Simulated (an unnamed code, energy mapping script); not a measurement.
## MnSe in the rock-salt structure: exchange couplings from total energies

Wanted: the magnetic order of MnSe in the rock-salt structure, its couplings and an estimate of its ordering temperature, by PBE+U (1.32 eV).

Main program and level: unnamed code; PBE with U = 1.32 eV on Mn d, ortho-atomic projectors; plane waves, U on orthogonalised atomic orbitals unless named otherwise, collinear spin, no spin–orbit coupling.

**What experiment says.**

For MnSe, NaCl-type cubic (powder), “Structural and Magnetic Phase Transitions in MnTe-MnSe solid solutions” (2014, arxiv:1410.6562) quotes earlier work: ordering temperature (Neel temperature of cubic phase) about 130 K [literature value; sample partly (30%) converted to NiAs phase below about 270 K, stacking …].

## 1. The starting structure

The structure is cubic, space group Fm-3m (No. 225). The conventional cell has a = 5.481 Å, b = 5.481 Å, c = 5.481 Å, α = 90.00°, β = 90.00°, γ = 90.00°. Nearest to Mn lie 6 Se at 2.74 Å. Nearest to Se lie 6 Mn at 2.74 Å. rocksalt prototype, lattice guessed from radii. Farther neighbours and most contacts between anions are not listed.

This cell was built for the study (rocksalt prototype, lattice guessed from radii), not taken from an experiment; the compound need not form in this structure.

The cell was relaxed beforehand in the unnamed code under PBEsol with U = 4 eV on Mn d, ortho-atomic projectors, from parallel moments.

The U corrects the self-interaction that lets semilocal functionals spread d and f electrons too far. Its value here is typed, not computed.

## 2. Probe run

One run in the crystal's own cell, under PBE with U = 3.2 eV on Mn d, ortho-atomic projectors, shows which elements keep a moment. Transition or f elements with 0.3 μB or more enter the spin model; moments induced on other atoms do not.

File input.yaml:

```yaml
crystal:
  lattice:
    - [0.0, 2.74061602, 2.74061602]
    - [2.74061602, 0.0, 2.74061602]
    - [2.74061602, 2.74061602, 0.0]
  atoms:
    - { symbol: Mn, position: [0.0, 0.0, 0.0], spin: 4.5 }
    - { symbol: Se, position: [0.5, 0.5, 0.5] }
magnetization:
  spin_polarized: true
kpoints:
  mp_grid: { grid: [8, 8, 8] }
hamiltonian:
  xc: pbe
  hubbard:
    sites: [{ species: Mn, l: d, u_eff: 3.2 }]
    projectors: ortho-atomic
scf:
  occupations: { method: fermi_dirac, width: 0.05 }
output:
  eigenvalues: true
```

Command:

```console
$ dft run input.yaml --threads 4 --pin off --max-ram 8192MiB --backend cpu --events-out ev --progress --plain --runs-dir out
```

Numbers of over 12 decimals in the logs are rounded to 6 here.

Output:

```text
Engine: dft, aarch64-unknown-linux-gnu
Pseudopotentials: kind: paw
Pseudopotential: Mn, paw, valence charge 15, recommended cutoff 420 eV (normal), Mn.paw
Pseudopotential: Se, paw, valence charge 16, recommended cutoff 420 eV (normal), Se.paw
Functional definition: PBE
  parameter kappa = 0.804
  parameter beta = 0.066725
  exchange = pbe_x(kappa = kappa, mu = beta*pi^2/3)
  correlation = pbe_c(beta = beta)
Crystal: 2 atoms, lattice volume = 41.169 Å³
Basis set: ecut = 420 eV, 821 PW (Γ)
Bands: 22, of which v1, the nominal top of the filled ones, is band 16 counted from 1 (15 counted from 0)
Symmetry: 48 space group operations
Space group: Fm-3m (ITA 225), of the structure as read, at distance tolerance 3.5e-5 Å
Magnetic group: BNS 225.116 (UNI 1618), of the structure as read, at distance tolerance 3.5e-5 Å
k-points: 29 of 512
Non-local potential: Mn, projectors of the file, l = 0: 3, l = 1: 2, l = 2: 3, l = 3: 1
Non-local potential: Se, projectors of the file, l = 0: 2, l = 1: 2, l = 2: 3, l = 3: 1
PAW form: soft (Blöchl's): semilocal exchange-correlation on the pseudo side does not see the compensation charge
PAW one-centre angular grid: Mn, 590 points (default); XC on 64 Gauss nodes
PAW one-centre angular grid: Se, 590 points (default); XC on 64 Gauss nodes
Initial density: superposition of atomic densities (chi_scale 0.1, normalization cell, long waves kept (reshape's long-wave potential 0.00 eV rms))
Starting moments: Σ|m| = 4.5 μB on 1 of 2 sites
Initial wavefunctions: pseudopotential atomic-orbital guess
Functional: x = pbe(κ = 0.804, μ = 0.219515), c = pbe(β = 0.066725)
SCF iter   1: F=—  HF=-9369.863772 eV  |F-HF|=—  |Δ(HF+E_count)|=         —  Δρ=1.46e-1 (↑7.75e-2 ↓1.46e-1)  dr2=2.25e1  dr2_m=5.51e-1  M=3.588 μB ∫|m|=3.638 μB  β_m=0.30  ethr=3.10e-3  ⟨swp⟩=5.2  Hψ=5235  notcnv=0
preconditioner: auto → Kerker (q_TF=auto, 2.602 Å⁻¹)  [metal: Δε(μ)=0.011 eV  Ē_g=10.045 eV  σ=0.050 eV  W_gap=0.06  n_scr=14 (ndim 8)  ℏωp=20.9 eV  f_vac=0.000  D(μ)=4.58/eV (n_scr^D=58)]
spin=Collinear: Kerker preconditioning applied to the charge; magnetization (m = ρ↑ − ρ↓) channel mixes plain (no charge-response kernel on spin).
SCF iter   2: F=—  HF=-9367.666752 eV  |F-HF|=—  |Δ(HF+E_count)|=    2.20e0  Δρ=3.37e-2 (↑3.37e-2 ↓2.92e-2)  dr2=2.74e-1  dr2_m=2.89e-1  M=4.948 μB ∫|m|=4.954 μB  β_m=1.00  ethr=3.10e-3  ⟨swp⟩=3.2  Hψ=3297  notcnv=0  defer=17
SCF iter   3: F=—  HF=-9367.721247 eV  |F-HF|=—  |Δ(HF+E_count)|=   5.45e-2  Δρ=1.33e-2 (↑1.33e-2 ↓1.09e-2)  dr2=1.34e-1  dr2_m=5.90e-3  M=4.997 μB ∫|m|=5.003 μB  β_m=1.00  ethr=8.85e-4  ⟨swp⟩=3.0  Hψ=2963  notcnv=0  defer=32
[...]
iter 10 met the thresholds in force, and the SCF goes on: an eigenvalue changes by 1.30 meV, over its tolerance of 0.50 meV (output.eigenvalues, Limitations)
SCF iter  10: F=-9367.941271 eV  HF=-9367.941271 eV  |F-HF|=1.07e-8  |Δ(HF+E_count)|=   2.11e-6  Δρ=7.93e-6 (↑7.93e-6 ↓7.22e-6)  dr2=8.45e-8  dr2_m=6.03e-10  M=5.000 μB ∫|m|=5.004 μB  β_m=0.95  ethr=3.23e-10  ⟨swp⟩=4.3  Hψ=4440  notcnv=0
iter 11 met the thresholds in force, and the SCF goes on: an eigenvalue changes by 0.96 meV, over its tolerance of 0.50 meV (output.eigenvalues, Limitations)
SCF iter  11: F=-9367.941271 eV  HF=-9367.941271 eV  |F-HF|=3.88e-8  |Δ(HF+E_count)|=   5.82e-8  Δρ=6.92e-6 (↑6.92e-6 ↓3.08e-6)  dr2=2.77e-8  dr2_m=2.85e-9  M=5.000 μB ∫|m|=5.004 μB  β_m=1.00  ethr=2.73e-10  ⟨swp⟩=1.6  Hψ=3888  notcnv=0
Mixer restart at iter 11: flushing history
SCF iter  12: F=-9367.941271 eV  HF=-9367.941271 eV  |F-HF|=9.32e-8  |Δ(HF+E_count)|=   2.32e-8  Δρ=1.08e-5 (↑1.08e-5 ↓4.80e-6)  dr2=7.01e-8  dr2_m=3.83e-9  M=5.000 μB ∫|m|=5.004 μB  ethr=8.94e-11  ⟨swp⟩=1.8  Hψ=3970  notcnv=0
SCF 1 converged in 12 iterations: F = -9367.941271 eV  dr2 = 7.01e-8
[...]
SCF converged after 12 iterations
an eigenvalue changed by more than its tolerance at an iteration that met the thresholds in force, so the SCF went on 2 times, its first undamped step at iteration 11: the last check found none over its tolerance
Magnetization: 5.0000 μB (18.0000 up, 13.0000 down)
Absolute magnetization: 5.0002 μB (∫|ρ↑−ρ↓|, with the PAW one-centre terms)
Spin contamination: 0.0149 ħ² per cell (⟨S²⟩ above its minimum at these occupations)
Per-site moments (μB) at R_I (Å): [(4.557739, 1.13050410825), (0.094377, 1.13050410825)]
Free energy (F): -9367.941271 eV
Harris-Foulkes:  -9367.941271 eV  (|F-HF|=9.32e-8)
Internal energy: -9367.940520 eV  (E = F + TS)
E sigma→0 (E₀):  -9367.940895 eV
Entropy (-TS):   -0.000751 eV (-0.376 meV/atom)
Fermi energy:    10.878033 eV
--- Per-component energies (eV) ---
  E_band       = -665.579452
  E_kinetic    = 416.490286
  E_local      = -4447.604895  (includes V_loc(G=0)·N_el)
  E_nonlocal   = -342.888708
  E_hartree    = 2022.716580
  E_xc         = -215.078111
  E_vxc        = -239.894175  (∫ρ·V_xc dr)
  E_hubbard    = 0.472596  (on-site DFT+U / exact-exchange correction)
  E_vhub       = -7.511635  (the Hubbard potential's part of the band-sum identity)
  E_paw        = -3218.195096  (= ΣΔE_a)
  E_vpaw       = -89.620741  (= ΣTr[D̂ρ^β])
  E_aug_tail   = -0.000599  (compensation charges beyond the density's cutoff)
  E_ewald      = -3583.852573
  E_smearing   = -0.000751  (= −TS)
  E_closure    = -0.000000  (closes the sum)
  Σ components = -9367.941271   (vs F -9367.941271, Δ=0.00e0)
--- Band table (eV; the first three rows and the last of 58) ---
  k-point 0 ↑: bands = [... 12 lower, 5.3410, 5.4379, 5.4379, 9.5390, 9.5390, 9.5390, 11.7054, 19.0012, ... 2 higher]
  k-point 1 ↑: bands = [... 12 lower, 5.2915, 5.4108, 5.4108, 8.3854, 9.7159, 9.7159, 12.8565, 17.8172, ... 2 higher]
  k-point 2 ↑: bands = [... 12 lower, 5.0330, 5.5195, 5.5195, 7.0648, 10.1309, 10.1309, 13.8124, 17.3042, ... 2 higher]
  k-point 28 ↓: bands = [... 12 lower, 7.1811, 12.5317, 12.9628, 12.9628, 13.0120, 13.4160, 16.2547, 17.7272, ... 2 higher]
Occupation matrices written to <dir>
```

Wall time 2.6 s (4 threads of Arm Neoverse N1, shared host); peak memory 0.34 GiB.

Spin moment in the sphere by atom:

```
atom  spin moment in the sphere (μB)
 Mn1                            4.56
 Se2                            0.09
```

The run ends ferromagnetic; Mn carries the moments.

## 3. Seed run in the crystal's own cell

A corrected shell can settle in several orbital fillings. One parallel run, with an occupation width a fifth wider than the orders use, therefore is to supply the occupation matrices. All orders start from them.

input.yaml, the sections that differ from step 2:

```yaml
kpoints:
  mp_grid: { grid: [7, 7, 7] }
hamiltonian:
  xc: pbe
  hubbard:
    sites: [{ species: Mn, l: d, u_eff: 1.32 }]
    projectors: ortho-atomic
scf:
  occupations: { method: fermi_dirac, width: 0.06 }
# crystal, magnetization, output: as in step 2
```

Output:

```text
[...]
Crystal: 2 atoms, lattice volume = 41.169 Å³
Basis set: ecut = 420 eV, 821 PW (Γ)
Bands: 22, of which v1, the nominal top of the filled ones, is band 16 counted from 1 (15 counted from 0)
Symmetry: 48 space group operations
[...]
k-points: 20 of 343
[...]
Starting moments: Σ|m| = 4.5 μB on 1 of 2 sites
[...]
SCF iter   1: F=—  HF=-9371.613221 eV  |F-HF|=—  |Δ(HF+E_count)|=         —  Δρ=2.30e-1 (↑7.97e-2 ↓2.30e-1)  dr2=4.33e1  dr2_m=2.59e0  M=2.695 μB ∫|m|=2.873 μB  β_m=0.30  ethr=3.10e-3  ⟨swp⟩=5.1  Hψ=3571  notcnv=0
[...]
SCF iter  11: F=-9368.250385 eV  HF=-9368.250385 eV  |F-HF|=1.14e-9  |Δ(HF+E_count)|=   5.68e-8  Δρ=5.86e-6 (↑5.86e-6 ↓2.42e-6)  dr2=6.12e-9  dr2_m=5.17e-9  M=4.954 μB ∫|m|=4.960 μB  ethr=3.23e-10  ⟨swp⟩=4.1  Hψ=2175  notcnv=0
SCF 1 converged in 11 iterations: F = -9368.250385 eV  dr2 = 6.12e-9
[...]
SCF converged after 11 iterations
Magnetization: 4.9543 μB (17.9772 up, 13.0228 down)
Absolute magnetization: 4.9546 μB (∫|ρ↑−ρ↓|, with the PAW one-centre terms)
[...]
Per-site moments (μB) at R_I (Å): [(4.469503, 1.13050410825), (0.131409, 1.13050410825)]
Free energy (F): -9368.250385 eV
[...]
Internal energy: -9368.245365 eV  (E = F + TS)
E sigma→0 (E₀):  -9368.247875 eV
Entropy (-TS):   -0.005020 eV (-2.510 meV/atom)
Fermi energy:    10.951050 eV
[...]
--- Band table (eV; the first three rows and the last of 40) ---
  k-point 0 ↑: bands = [... 12 lower, 6.4848, 6.5880, 6.5880, 9.4454, 9.4454, 9.4454, 11.6989, 19.0113, ... 2 higher]
  k-point 1 ↑: bands = [... 12 lower, 6.3339, 6.5664, 6.5664, 8.1864, 9.7534, 9.7534, 13.0445, 17.6585, ... 2 higher]
  k-point 2 ↑: bands = [... 12 lower, 5.9194, 6.7094, 6.7094, 7.3679, 10.3665, 10.3665, 13.8050, 16.9393, ... 2 higher]
  k-point 19 ↓: bands = [... 12 lower, 7.5231, 11.9351, 12.2673, 12.3757, 12.5391, 12.6442, 15.5870, 17.6759, ... 2 higher]
Occupation matrices written to <dir>
```

The job ended after 1.5 s (4 threads; peak memory 0.32 GiB; 4.8 s of CPU time).

This step gave:

| Quantity | Value |
| --- | --- |
| final state | ferromagnetic |
| electrons in the corrected shells | 5.360 e |
| largest moment | 4.47 μB |

## 4. Run 1 (parallel; cell A, 4 atoms)

Each cell gets its own parallel run on the same mesh, so that most of the mesh error cancels in the differences.

File input.yaml:

```yaml
crystal:
  lattice:
    - [0.0, -2.74061602, -2.74061602]
    - [-2.74061602, 0.0, -2.74061602]
    - [2.74061602, 2.74061602, -5.48123204]
  atoms:
    - { symbol: Mn, position: [0.5, 0.5, 0.5], spin: 4.5 }
    - { symbol: Mn, position: [0.0, 0.0, 0.0], spin: 4.5 }
    - { symbol: Se, position: [0.75, 0.75, 0.75] }
    - { symbol: Se, position: [0.25, 0.25, 0.25] }
magnetization:
  spin_polarized: true
kpoints:
  mp_grid: { grid: [7, 7, 7] }
hamiltonian:
  xc: pbe
  hubbard:
    sites:
      - { species: Mn, l: d, u_eff: 1.32 }
      - { site: 0, l: d, u_eff: 1.32, starting_ns: [{ spin: up, occupation_matrix: mn1_major }, { spin: down, occupation_matrix: mn1_minor }] }
      - { site: 1, l: d, u_eff: 1.32, starting_ns: [{ spin: up, occupation_matrix: mn1_major }, { spin: down, occupation_matrix: mn1_minor }] }
    projectors: ortho-atomic
    occupation_matrices:
      mn1_major:
        matrix:
          - [0.988, 0.0, 0.0, 0.0, 0.0]
          - [0.0, 0.998, 0.0, 0.0, 0.0]
          - [0.0, 0.0, 0.998, 0.0, 0.0]
          - [0.0, 0.0, 0.0, 0.988, 0.0]
          - [0.0, 0.0, 0.0, 0.0, 0.998]
      mn1_minor:
        matrix:
          - [0.137, 0.0, 0.0, 0.0, 0.0]
          - [0.0, 0.039, 0.0, 0.0, 0.0]
          - [0.0, 0.0, 0.039, 0.0, 0.0]
          - [0.0, 0.0, 0.0, 0.137, 0.0]
          - [0.0, 0.0, 0.0, 0.0, 0.039]
scf:
  occupations: { method: fermi_dirac, width: 0.05 }
output:
  eigenvalues: true
  write_density: true
  write_potential: true
  elf: true
  volumetric_format: npy
```

Output:

```text
[...]
Crystal: 4 atoms, lattice volume = 82.339 Å³
Basis set: ecut = 420 eV, 1617 PW (Γ)
Bands: 43, of which v1, the nominal top of the filled ones, is band 31 counted from 1 (30 counted from 0)
Symmetry: 24 space group operations
[...]
k-points: 44 of 343
[...]
Starting moments: Σ|m| = 9 μB on 2 of 4 sites
[...]
SCF iter   1: F=—  HF=-18743.367833 eV  |F-HF|=—  |Δ(HF+E_count)|=         —  Δρ=2.31e-1 (↑7.98e-2 ↓2.31e-1)  dr2=8.74e1  dr2_m=5.22e0  M=5.441 μB ∫|m|=5.705 μB  β_m=0.30  ethr=3.10e-3  ⟨swp⟩=5.6  Hψ=12748  notcnv=0  defer=10
[...]
SCF iter  12: F=-18736.500189 eV  HF=-18736.500189 eV  |F-HF|=3.71e-9  |Δ(HF+E_count)|=   1.14e-7  Δρ=4.00e-6 (↑4.00e-6 ↓2.21e-6)  dr2=2.06e-8  dr2_m=3.27e-9  M=9.915 μB ∫|m|=9.927 μB  ethr=1.61e-10  ⟨swp⟩=8.6  Hψ=15159  notcnv=0
SCF 1 converged in 12 iterations: F = -18736.500189 eV  dr2 = 2.06e-8
[...]
SCF converged after 12 iterations
Magnetization: 9.9150 μB (35.9575 up, 26.0425 down)
Absolute magnetization: 9.9155 μB (∫|ρ↑−ρ↓|, with the PAW one-centre terms)
[...]
Per-site moments (μB) at R_I (Å): [(4.470913, 1.130504), (4.470913, 1.13050410825), (0.132000, 1.130504), (0.132000, 1.13050410825)]
Free energy (F): -18736.500189 eV
[...]
Internal energy: -18736.493564 eV  (E = F + TS)
E sigma→0 (E₀):  -18736.496877 eV
Entropy (-TS):   -0.006625 eV (-1.656 meV/atom)
Fermi energy:    10.918760 eV
[...]
--- Specified on-site occupations, and those of the state reported ---
  electrons in the specified blocks: 10.7220 specified, 10.7188 found
  site 1 (l=d) ↓: largest change of an orbital's occupation 0.0007; electrons 0.3910 specified, 0.3892 found; spectral distance 0.0011
[...]
site 1 (l=d) ↑: largest change of an orbital's occupation 0.0006; electrons 4.9700 specified, 4.9701 found; spectral distance 0.0010
[...]
--- Band table (eV; the first three rows and the last of 88) ---
  k-point 0 ↑: bands = [... 27 lower, 6.5860, 6.8487, 6.8487, 7.3020, 9.4455, 9.4456, 9.4456, 10.9249, ... 8 higher]
  k-point 1 ↑: bands = [... 27 lower, 6.5443, 6.8302, 6.8302, 7.2987, 8.9786, 9.5303, 9.5303, 10.8504, ... 8 higher]
  k-point 2 ↑: bands = [... 27 lower, 6.5644, 6.7793, 6.7793, 7.3033, 8.1860, 9.7533, 9.7533, 10.6485, ... 8 higher]
  k-point 43 ↓: bands = [... 27 lower, 11.8525, 12.4075, 12.4144, 12.4855, 12.4861, 12.7310, 12.7678, 12.8355, ... 8 higher]
Occupation matrices written to <dir>
```

The job ended after 11 s (4 threads; peak memory 0.58 GiB; 43 s of CPU time).

Spin moment in the sphere by atom:

```
atom  spin moment in the sphere (μB)
 Mn1                            4.47
 Mn2                            4.47
 Se3                            0.13
 Se4                            0.13
```

The run ends ferromagnetic.

Spin density in the ac plane at fractional y = 0.000, with atoms of Mn within 0.2 Å of it.

Ten even steps from '_' (0.0 e/Å³) to '@' (8.0 e/Å³), each cell a mean:
```
##++..__________________..==
::::..____________________..
____________________________
____________________________
____________________________
____________________________
____________________________
____________________________
____________________________
____________________________
____________________________
____________________________
____________________________
____________________________
____________________________
____________________________
____________________________
____________________________
____________________________
____________________________
____________________________
..______________________....
++::____________________::++
@@++..__________________::##
```
Columns run along a (3.9 Å), rows up along c (6.7 Å). Atoms in or near the plane, at fractional coordinates: Mn at (0.00, 0.00).

ELF in the ac plane at fractional y = 0.000, with atoms of Mn within 0.2 Å of it. It is the smooth field of the valence electrons, not physical close to the nuclei.

Values, 24 rows by 14 columns, each cell a mean:
```
0.84 0.78 0.56 0.28 0.13 0.15 0.17 0.18 0.18 0.16 0.13 0.22 0.51 0.73
0.65 0.63 0.46 0.24 0.14 0.23 0.33 0.38 0.38 0.31 0.20 0.15 0.30 0.51
0.33 0.34 0.26 0.16 0.18 0.37 0.54 0.63 0.63 0.58 0.45 0.25 0.16 0.22
0.13 0.14 0.13 0.14 0.27 0.53 0.68 0.73 0.74 0.73 0.67 0.51 0.27 0.15
0.14 0.11 0.12 0.18 0.36 0.61 0.73 0.77 0.77 0.77 0.75 0.68 0.49 0.27
0.19 0.11 0.10 0.18 0.38 0.63 0.74 0.78 0.79 0.79 0.78 0.75 0.64 0.44
0.24 0.11 0.08 0.14 0.33 0.59 0.72 0.78 0.79 0.80 0.79 0.76 0.69 0.52
0.27 0.11 0.06 0.08 0.21 0.47 0.65 0.75 0.79 0.80 0.79 0.77 0.69 0.55
0.25 0.11 0.05 0.06 0.12 0.31 0.52 0.68 0.75 0.77 0.77 0.74 0.66 0.51
0.19 0.10 0.06 0.06 0.08 0.16 0.29 0.50 0.62 0.68 0.69 0.66 0.56 0.40
0.13 0.10 0.09 0.09 0.09 0.10 0.14 0.24 0.36 0.46 0.49 0.46 0.36 0.24
0.11 0.13 0.16 0.19 0.18 0.15 0.12 0.13 0.17 0.23 0.27 0.26 0.20 0.15
0.15 0.24 0.36 0.43 0.43 0.37 0.28 0.17 0.11 0.10 0.11 0.11 0.10 0.10
0.23 0.39 0.55 0.62 0.64 0.61 0.52 0.35 0.20 0.10 0.07 0.06 0.07 0.11
0.32 0.53 0.68 0.74 0.76 0.75 0.71 0.59 0.41 0.19 0.08 0.05 0.06 0.13
0.37 0.59 0.72 0.77 0.80 0.79 0.77 0.71 0.59 0.34 0.14 0.06 0.06 0.13
0.36 0.59 0.72 0.78 0.80 0.80 0.79 0.75 0.68 0.47 0.23 0.09 0.07 0.13
0.29 0.52 0.70 0.76 0.79 0.79 0.79 0.77 0.72 0.55 0.30 0.14 0.09 0.12
0.20 0.39 0.63 0.74 0.77 0.78 0.78 0.76 0.72 0.56 0.31 0.16 0.11 0.11
0.13 0.20 0.41 0.62 0.72 0.75 0.75 0.74 0.68 0.47 0.24 0.14 0.12 0.12
0.22 0.16 0.20 0.38 0.57 0.66 0.68 0.65 0.56 0.34 0.17 0.15 0.23 0.27
0.51 0.37 0.19 0.18 0.31 0.43 0.47 0.45 0.37 0.22 0.14 0.26 0.46 0.55
0.79 0.65 0.37 0.16 0.15 0.20 0.22 0.21 0.19 0.14 0.15 0.35 0.64 0.78
0.88 0.79 0.52 0.23 0.12 0.13 0.12 0.12 0.13 0.12 0.14 0.34 0.66 0.84
```
Columns run along a (3.9 Å), rows up along c (6.7 Å). Atoms in or near the plane, at fractional coordinates: Mn at (0.00, 0.00).

[end of part 1 of 3]

[Logs and program files are shortened in this print: banners, set-up blocks, solver, clock and traceback lines can be left out without a mark of their own.]

[Logs are printed without paths, hosts, clocks, repeated set-up lines and the standing remarks that a program may print on its own settings, such as how far it seeks lower states.]

[Hosts, paths, dates, database ids (printed as entryN), source tags and the programs' standing remarks are cut or masked in the printed files.]

[Where a cell is said to come from a database of computed structures, the database is the Materials Project.]
